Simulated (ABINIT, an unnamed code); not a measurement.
Planning a run of ABINIT 10.8.3 on WO3 (Pm-3m). The input:

```
acell 3*1.0 Angstrom
rprim 
  3.806204750000 0.000000000000 0.000000000000
  0.000000000000 3.806204750000 0.000000000000
  0.000000000000 0.000000000000 3.806204750000
ntypat 2
znucl 74 8
natom 4
typat 1 2 2 2
xred 
  0.000000000000 0.000000000000 0.000000000000
  0.000000000000 0.000000000000 0.500000000000
  0.000000000000 0.500000000000 0.000000000000
  0.500000000000 0.000000000000 0.000000000000
pp_dirpath "pseudos"
pseudos "W.upf, O.upf"
ecut 36
ngkpt 4 4 4
nshiftk 1
shiftk 0 0 0
kptopt 1
chksymbreak 0
istwfk *1
occopt 1
irdwfk 1
optdriver 99
bs_calctype 1
mbpt_sciss 1.158 eV
bs_loband 11
nband 19
bs_exchange_term 1
bs_coulomb_term 11
bs_coupling 1
bs_algorithm 1
bs_freq_mesh 0 7 0.05 eV
zcut 0.15 eV
ecuteps 3.6
ecutwfn 18
inclvkb 2
irdscr 1
indata_prefix "in"
outdata_prefix "out"
tmpdata_prefix "tmp"
```

```sh
OMP_NUM_THREADS=1 mpirun -n 4 abinit run.abi > log
```

**Question.** How long will it take on 4 MPI ranks of Arm Neoverse N1, shared host, and how much memory?

It took 2.3 min; on shared hardware allow 70 s to 4.7 min. Peak host memory was 0.53 GiB.

The kernel grows as the square of the matrix size, and full diagonalisation as its cube.

[Paths, hosts, dates, memory and timing lines, banners, echoed tables and standing remarks are left out of the program output.]

[Logs are printed without paths, hosts, clocks, repeated set-up lines and the standing remarks that a program may print on its own settings, such as how far it seeks lower states.]

[Runs of the session that timed out or met a known fault of the program may be left out.]

[Hosts, paths, dates, database ids (printed as entryN), source tags and the programs' standing remarks are cut or masked in the printed files.]

[G0W0 gaps are taken among the corrected bands and points alone; a level outside them can change the order at an edge.]

[Where the unnamed code stands beside ABINIT at settings called matched, ABINIT's density can come from a denser mesh and the files from another edition; pairs whose starting gaps differed by over 0.03 eV were left out, so agreement reads better than it is.]
